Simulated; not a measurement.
# From LDA to G0W0: ZnGeN2 (Pna2_1)

How far does one-shot GW move the LDA gap of ZnGeN2 (Pna2_1)?

Method: LDA, then G0W0 on it, plane waves, PAW.

### 1. Set-up

It takes space group Pna2_1 (No. 33, orthorhombic). Conventional cell: a = 5.454 Å, b = 6.441 Å, c = 5.194 Å, α = 90.00°, β = 90.00°, γ = 90.00°. Zn has 4 N at 2.03 to 2.05 Å nearest. Ge has 4 N at 1.86 to 1.87 Å nearest. Nearest to N lie 2 Ge at 1.86 to 1.87 Å and 2 Zn at 2.03 to 2.04 Å. Nearest to N lie 2 Ge at 1.87 Å and 2 Zn at 2.04 to 2.05 Å. Farther neighbours and most contacts between anions are not listed.

Structure file:

```cif
data_structure
_symmetry_space_group_name_H-M 'P 1'
_symmetry_Int_Tables_number 1
_cell_length_a 5.4540
_cell_length_b 6.4410
_cell_length_c 5.1940
_cell_angle_alpha 90.000
_cell_angle_beta 90.000
_cell_angle_gamma 90.000
_cell_volume 182.46
loop_
_atom_site_label
_atom_site_type_symbol
_atom_site_fract_x
_atom_site_fract_y
_atom_site_fract_z
_atom_site_occupancy
Zn1 Zn 0.08435 0.62488 0.99947 1
Zn2 Zn 0.91565 0.37512 0.49947 1
Zn3 Zn 0.41565 0.12488 0.49947 1
Zn4 Zn 0.58435 0.87512 0.99947 1
Ge5 Ge 0.07710 0.12543 0.99979 1
Ge6 Ge 0.92290 0.87457 0.49979 1
Ge7 Ge 0.42290 0.62543 0.49979 1
Ge8 Ge 0.57710 0.37457 0.99979 1
N9 N 0.06674 0.11095 0.35974 1
N10 N 0.93326 0.88905 0.85974 1
N11 N 0.43326 0.61095 0.85974 1
N12 N 0.56674 0.38905 0.35974 1
N13 N 0.09677 0.63938 0.39100 1
N14 N 0.90323 0.36062 0.89100 1
N15 N 0.40323 0.13938 0.89100 1
N16 N 0.59677 0.86062 0.39100 1
```

Geometry: measured cell, ions relaxed with LDA. The runs that relaxed it are not among those shown.

The logs state that the PAW files were generated under PBE.

### 2. Bands along the symmetry lines

Levels along a band path and on the mesh show where this functional puts the band edges.

This step: DFT, LDA, plane waves, PAW; PAW set soft_1.

File input.yaml:

```yaml
crystal:
  lattice:
    - [5.454, 0.0, 0.0]
    - [0.0, 6.441, 0.0]
    - [0.0, 0.0, 5.194]
  atoms:
    - { symbol: Zn, position: [0.0843486068, 0.6248769667, -0.0005275035] }
    - { symbol: Zn, position: [0.9156513932, 0.3751230333, 0.4994724965] }
    - { symbol: Zn, position: [0.4156513932, 0.1248769667, 0.4994724965] }
    - { symbol: Zn, position: [0.5843486068, 0.8751230333, -0.0005275035] }
    - { symbol: Ge, position: [0.0770975227, 0.1254331051, -0.0002109322] }
    - { symbol: Ge, position: [0.9229024773, 0.8745668949, 0.4997890678] }
    - { symbol: Ge, position: [0.4229024773, 0.6254331051, 0.4997890678] }
    - { symbol: Ge, position: [0.5770975227, 0.3745668949, -0.0002109322] }
    - { symbol: "N", position: [0.0667369332, 0.1109544762, 0.3597355491] }
    - { symbol: "N", position: [0.9332630668, 0.8890455238, 0.8597355491] }
    - { symbol: "N", position: [0.4332630668, 0.6109544762, 0.8597355491] }
    - { symbol: "N", position: [0.5667369332, 0.3890455238, 0.3597355491] }
    - { symbol: "N", position: [0.0967660613, 0.6393794508, 0.3910028866] }
    - { symbol: "N", position: [0.9032339387, 0.3606205492, 0.8910028866] }
    - { symbol: "N", position: [0.4032339387, 0.1393794508, 0.8910028866] }
    - { symbol: "N", position: [0.5967660613, 0.8606205492, 0.3910028866] }
kpoints:
  mp_grid: { grid: [4, 4, 4] }
  band_path:
    path:
      - [[0.0, 0.0, 0.0], [0.5, 0.0, 0.0], [0.5, 0.5, 0.0], [0.0, 0.5, 0.0], [0.0, 0.0, 0.0], [0.0, 0.0, 0.5], [0.5, 0.0, 0.5], [0.5, 0.5, 0.5], [0.0, 0.5, 0.5], [0.0, 0.0, 0.5]]
      - [[0.5, 0.0, 0.0], [0.5, 0.0, 0.5]]
      - [[0.0, 0.5, 0.0], [0.0, 0.5, 0.5]]
      - [[0.5, 0.5, 0.0], [0.5, 0.5, 0.5]]
    npoints: 10
hamiltonian:
  xc: lda
  pseudopotentials: { kind: paw, paw: { folder: soft_1 }, xc_functional: pbe }
scf:
  occupations: { method: fermi_dirac, width: 0.02 }
  n_extra_bands: 9
output:
  eigenvalues: true
  write_density: true
  write_potential: true
  elf: true
  volumetric_format: npy
```

Run with:

```sh
dft run input.yaml --threads 3 --pin off --max-ram 92160MiB --backend cuda --events-out ev --progress --plain --runs-dir out --devices 1 --max-vram 13GiB
```

Numbers of over 12 decimals in the logs are rounded to 6 here.

Log:

```text
scf.n_extra_bands = 9 over 72 filled bands (N_el = 144.0): the run solves 81 bands
GPUs: using 1 of 1 available (devices: 1).
Engine: dft, x86_64-unknown-linux-gnu
Pseudopotentials: kind: paw
Pseudopotential: Zn, paw, valence charge 12, recommended cutoff 420 eV (normal), soft_1/Zn.paw
Pseudopotential: Ge, paw, valence charge 14, recommended cutoff 420 eV (normal), soft_1/Ge.paw
Pseudopotential: N, paw, valence charge 5, recommended cutoff 420 eV (normal), soft_1/N.paw
Functional definition: SPW92
  exchange = slater_x
  correlation = pw_c
device memory: the entry about to start is reckoned to put 5.6 GiB on a device that reports 31.5 GiB free (of which the cap on the GPU budget leaves the run 13.0 GiB)
GPU FFT provider: cuFFT
GPU libraries: cuBLAS 13.8.2, cuFFT 12.4.0, cuSOLVER 12.3.4
Crystal: 16 atoms, lattice volume = 182.461 Å³
Basis set: ecut = 420 eV, 3603 PW (Γ)
Bands: 81, of which v1, the nominal top of the filled ones, is band 72 counted from 1 (71 counted from 0)
Symmetry: 4 space group operations
Space group: Pna21 (ITA 33), of the structure as read, at distance tolerance 5.7e-5 Å
k-points: 27 of 64 (time reversal used)
Non-local potential: Zn, projectors of the file, l = 0: 2, l = 1: 2, l = 2: 3, l = 3: 1
Non-local potential: Ge, projectors of the file, l = 0: 2, l = 1: 2, l = 2: 3, l = 3: 1
Non-local potential: N, projectors of the file, l = 0: 2, l = 1: 2, l = 2: 1
PAW form: soft (Blöchl's): semilocal exchange-correlation on the pseudo side does not see the compensation charge
PAW frozen core: Zn, regenerated for the run's functional, and the local potential with it (the file was generated under x = pbe(κ = 0.804, μ = 0.219515), c = pbe(β = 0.066725))
PAW frozen core: Ge, regenerated for the run's functional, and the local potential with it (the file was generated under x = pbe(κ = 0.804, μ = 0.219515), c = pbe(β = 0.066725))
PAW frozen core: N, regenerated for the run's functional, and the local potential with it (the file was generated under x = pbe(κ = 0.804, μ = 0.219515), c = pbe(β = 0.066725))
PAW one-centre angular grid: Zn, 590 points (default); XC on 64 Gauss nodes
PAW one-centre angular grid: Ge, 590 points (default); XC on 64 Gauss nodes
PAW one-centre angular grid: N, 110 points (default); XC on 64 Gauss nodes
Initial density: superposition of atomic densities (chi_scale 0.1, normalization cell, long waves kept (reshape's long-wave potential 0.03 eV rms))
Initial wavefunctions: pseudopotential atomic-orbital guess
GPU buffer pool allocated for 64800 grid points (all kernels)
GPU transforms: local potential and band sums: pruned to the plane-wave sphere, on 40×45×36
Functional: x = slater, c = lda
SCF iter   1: F=—  HF=-32848.920005 eV  |F-HF|=—  |Δ(HF+E_count)|=         —  Δρ=9.71e-2  dr2=1.64e1  ethr=3.10e-3  ⟨swp⟩=6.4  Hψ=9074  notcnv=0
preconditioner: auto → Resta (q_TF=auto, 2.623 Å⁻¹)  ε∞=5.0  [insulator: Δε(μ)=2.630 eV  Ē_g=16.478 eV  σ=0.020 eV  W_gap=1.00  n_scr=60 (ndim 8)  ℏωp=33.0 eV  f_vac=0.000  D(μ)=0.00/eV (n_scr^D=0)  ε∞_Penn≈5.0]
SCF iter   2: F=—  HF=-32844.524609 eV  |F-HF|=—  |Δ(HF+E_count)|=    4.40e0  Δρ=3.59e-2  dr2=1.46e0  ethr=3.10e-3  ⟨swp⟩=3.0  Hψ=4324  notcnv=0  defer=61
SCF iter   3: F=—  HF=-32844.140195 eV  |F-HF|=—  |Δ(HF+E_count)|=   3.84e-1  Δρ=1.83e-2  dr2=4.42e-1  ethr=1.01e-3  ⟨swp⟩=2.0  Hψ=3694  notcnv=0  defer=61
SCF iter   4: F=—  HF=-32844.069818 eV  |F-HF|=—  |Δ(HF+E_count)|=   7.04e-2  Δρ=1.09e-2  dr2=1.12e-1  ethr=3.07e-4  ⟨swp⟩=3.0  Hψ=3560  notcnv=0  defer=61
SCF iter   5: F=—  HF=-32844.036420 eV  |F-HF|=—  |Δ(HF+E_count)|=   3.34e-2  Δρ=2.54e-3  dr2=7.77e-3  ethr=7.80e-5  ⟨swp⟩=2.1  Hψ=3893  notcnv=0  defer=59
SCF iter   6: F=—  HF=-32844.037474 eV  |F-HF|=—  |Δ(HF+E_count)|=   1.05e-3  Δρ=7.57e-4  dr2=6.09e-4  ethr=5.40e-6  ⟨swp⟩=2.0  Hψ=4256  notcnv=0  defer=59
SCF iter   7: F=—  HF=-32844.036928 eV  |F-HF|=—  |Δ(HF+E_count)|=   5.46e-4  Δρ=2.94e-4  dr2=9.74e-5  ethr=4.23e-7  ⟨swp⟩=2.0  Hψ=4072  notcnv=0  defer=59
SCF iter   8: F=—  HF=-32844.037009 eV  |F-HF|=—  |Δ(HF+E_count)|=   8.14e-5  Δρ=8.36e-5  dr2=9.79e-6  ethr=6.76e-8  ⟨swp⟩=2.0  Hψ=3815  notcnv=0  defer=59
SCF iter   9: F=—  HF=-32844.037009 eV  |F-HF|=—  |Δ(HF+E_count)|=   2.87e-7  Δρ=2.29e-5  dr2=5.16e-7  ethr=6.80e-9  ⟨swp⟩=2.0  Hψ=3254  notcnv=0  defer=59
SCF iter  10: F=—  HF=-32844.037009 eV  |F-HF|=—  |Δ(HF+E_count)|=   2.12e-7  Δρ=9.64e-6  dr2=1.73e-7  ethr=6.94e-11  ⟨swp⟩=11.0  Hψ=7293  notcnv=0
SCF iter  11: F=-32844.037009 eV  HF=-32844.037009 eV  |F-HF|=1.79e-8  |Δ(HF+E_count)|=   3.24e-8  Δρ=3.74e-6  dr2=2.60e-8  ethr=6.94e-11  ⟨swp⟩=3.0  Hψ=4801  notcnv=0
SCF 1 converged in 11 iterations: F = -32844.037009 eV  dr2 = 2.60e-8
  greatest PAW one-centre occupation: 0.999 electrons in one spin orbital (limit 2), on the Ge atom at site 6 (counted from 0), in its partial waves of l = 2
device memory: the entry about to start is reckoned to put 4.7 GiB on a device that reports 25.7 GiB free (of which the cap on the GPU budget leaves the run 13.0 GiB)
NSCF: frozen V_eff on 124 k-points
SCF converged after 11 iterations
Free energy (F): -32844.037009 eV
Harris-Foulkes:  -32844.037009 eV  (|F-HF|=1.79e-8)
Internal energy: -32844.037009 eV  (E = F + TS)
E sigma→0 (E₀):  -32844.037009 eV
Fermi energy:    10.254190 eV
--- Per-component energies (eV) ---
  E_band       = -220.251026
  E_kinetic    = 1990.437432
  E_local      = -16624.273608  (includes V_loc(G=0)·N_el)
  E_nonlocal   = 4491.625014
  E_hartree    = 7034.983889
  E_xc         = -1062.738506
  E_vxc        = -1063.733241  (∫ρ·V_xc dr)
  E_paw        = -16015.334707  (= ΣΔE_a)
  E_vpaw       = -3084.281183  (= ΣTr[D̂ρ^β])
  E_aug_tail   = 0.005716  (compensation charges beyond the density's cutoff)
  E_ewald      = -12673.244471
  E_core_change = 14.502232  (= ΣΔE_core)
  E_smearing   = -0.000000  (= −TS)
  E_closure    = -0.000000  (closes the sum)
  Σ components = -32844.037009   (vs F -32844.037009, Δ=0.00e0)
--- Band table (eV; the first three rows and the last of 27) ---
  k-point 0: bands = [... 68 lower, 8.8104, 9.2400, 9.2648, 9.3348, 11.1726, 13.4376, 14.2075, 14.4778, ... 5 higher]
  k-point 1: bands = [... 68 lower, 8.7909, 8.8226, 9.1211, 9.2110, 12.2863, 13.3613, 13.4595, 14.1900, ... 5 higher]
  k-point 2: bands = [... 68 lower, 8.8832, 8.8832, 8.9618, 8.9618, 13.2543, 13.2543, 13.5624, 13.5624, ... 5 higher]
  k-point 26: bands = [... 68 lower, 8.3364, 8.3364, 8.4954, 8.4954, 14.0925, 14.0925, 14.3600, 14.3600, ... 5 higher]
```

It took 19 s on 1 × NVIDIA H100 80GB HBM3 (shared by 6 runs) with 3 threads of AMD EPYC 7R13 (Zen 3), shared host; peak memory 1.1 GiB.

Numbers from this step:

- filled bands: 72
- gap: 1.838 eV
- valence top at: Γ
- conduction bottom at: Γ
- least direct gap: 1.838 eV

Over mesh and path the gap is 1.838 eV, direct, at k = Γ.

The electronic bands at the labelled points (eV, zero at the top of the highest nominally filled band):

```
    point  band 69  band 70  band 71  band 72  band 73  band 74  band 75  band 76
        Γ    -0.52    -0.09    -0.07     0.00     1.84     4.10     4.87     5.14
  halfway    -0.90    -0.54    -0.22    -0.19     2.84     4.69     4.77     5.17
        X    -0.56    -0.56    -0.29    -0.29     4.06     4.06     4.66     4.66
  halfway    -0.66    -0.66    -0.51    -0.51     4.37     4.37     4.90     4.90
        S    -0.75    -0.75    -0.73    -0.73     4.68     4.68     5.10     5.10
  halfway    -0.71    -0.71    -0.31    -0.31     4.04     4.04     5.19     5.19
        Y    -0.64    -0.64    -0.41    -0.41     3.82     3.82     5.08     5.08
  halfway    -0.85    -0.61    -0.21    -0.11     2.63     4.56     4.98     5.23
        Γ    -0.52    -0.09    -0.07     0.00     1.84     4.10     4.87     5.14
  halfway    -0.54    -0.51    -0.21    -0.12     2.95     4.03     4.12     4.86
        Z    -0.45    -0.45    -0.37    -0.37     3.92     3.92     4.23     4.23
  halfway    -0.90    -0.90    -0.58    -0.58     4.39     4.39     4.40     4.40
        U    -0.77    -0.77    -0.77    -0.77     4.20     4.20     4.20     4.20
  halfway    -0.98    -0.98    -0.80    -0.80     4.36     4.36     4.56     4.56
        R    -1.00    -1.00    -0.84    -0.84     4.76     4.76     5.03     5.03
  halfway    -0.83    -0.83    -0.62    -0.62     4.54     4.54     5.09     5.09
        T    -0.94    -0.94    -0.52    -0.52     4.75     4.75     5.16     5.16
  halfway    -0.68    -0.68    -0.44    -0.44     4.32     4.32     4.71     4.71
        Z    -0.45    -0.45    -0.37    -0.37     3.92     3.92     4.23     4.23
jump to X    -0.56    -0.56    -0.29    -0.29     4.06     4.06     4.66     4.66
  halfway    -0.66    -0.66    -0.49    -0.49     4.03     4.03     4.36     4.36
        U    -0.77    -0.77    -0.77    -0.77     4.20     4.20     4.20     4.20
jump to Y    -0.64    -0.64    -0.41    -0.41     3.82     3.82     5.08     5.08
  halfway    -0.69    -0.69    -0.61    -0.61     4.12     4.12     5.40     5.40
        T    -0.94    -0.94    -0.52    -0.52     4.75     4.75     5.16     5.16
jump to S    -0.75    -0.75    -0.73    -0.73     4.68     4.68     5.10     5.10
```

Electrostatic potential energy in the ac plane at fractional y = 0.111, with atoms of Zn and Ge and N within 0.2 Å of it. With pseudopotentials it is smooth inside the atoms' cores, unlike the true potential.

Ten even steps from '0' (-45 eV) to '9' (14 eV), each cell a mean:
```
565663149999985
555762038999997
878985469999999
999998899999999
999997679999999
999962026999999
989840004899999
436850005999998
103885348999996
214898889999997
667999999999999
667899999999998
555699999999986
665687789999985
```
Columns run along a (5.5 Å; values clipped at the 3rd and 97th percentile), rows up along c (5.2 Å). Atoms in or near the plane, at fractional coordinates: Zn at (0.42, 0.50), Ge at (0.08, 0.00), N at (0.07, 0.36), N at (0.40, 0.89).

Valence density in the ac plane at fractional y = 0.111, with atoms of Zn and Ge and N within 0.2 Å of it. It is the smooth field of the valence electrons, not physical close to the nuclei.

Ten steps, logarithmic in the rise over the least value, from '_' (0 e/Å³) to '@' (32 e/Å³), each cell a mean:
```
##%%**----==++==::________..::
--==::::--==++==::__________..
........::--==--..____________
________..::::::..____________
________..::::::..____________
________::==**==::____________
::::....--##@@##--__________..
====--::::**%%**::________..::
++++==::..::==::..________..--
==++==::........__________..--
----::..____________________::
::--::..____________________..
++**==::........____________::
%%@@##--::::--::..________..--
```
Columns run along a (5.5 Å), rows up along c (5.2 Å). Atoms in or near the plane, at fractional coordinates: Zn at (0.42, 0.50), Ge at (0.08, 0.00), N at (0.07, 0.36), N at (0.40, 0.89).

(Continued in part 2 of 3.)

[Paths, hosts, dates, memory and timing lines, banners, echoed tables and standing remarks are left out of the program output.]

[Logs are printed without paths, hosts, clocks, repeated set-up lines and the standing remarks that a program may print on its own settings, such as how far it seeks lower states.]

[Runs of the session that timed out or met a known fault of the program may be left out.]

[Cells called generated may have been cut or substituted from an entry of the Crystallography Open Database or the Materials Project.]

[Hosts, paths, dates, database ids (printed as entryN), source tags and the programs' standing remarks are cut or masked in the printed files.]

[Where an RPA ε∞ is given, it is that of the G0W0 mesh and is not shown converged in it. Names of k-points follow the symmetry that the program found, which can be lower than the space group named. Band edges on a path are those of the sampled points; other points can move an edge, and change direct to indirect where valleys lie close.]

[Hybrid gaps are those of their k-mesh and are not shown converged in it.]
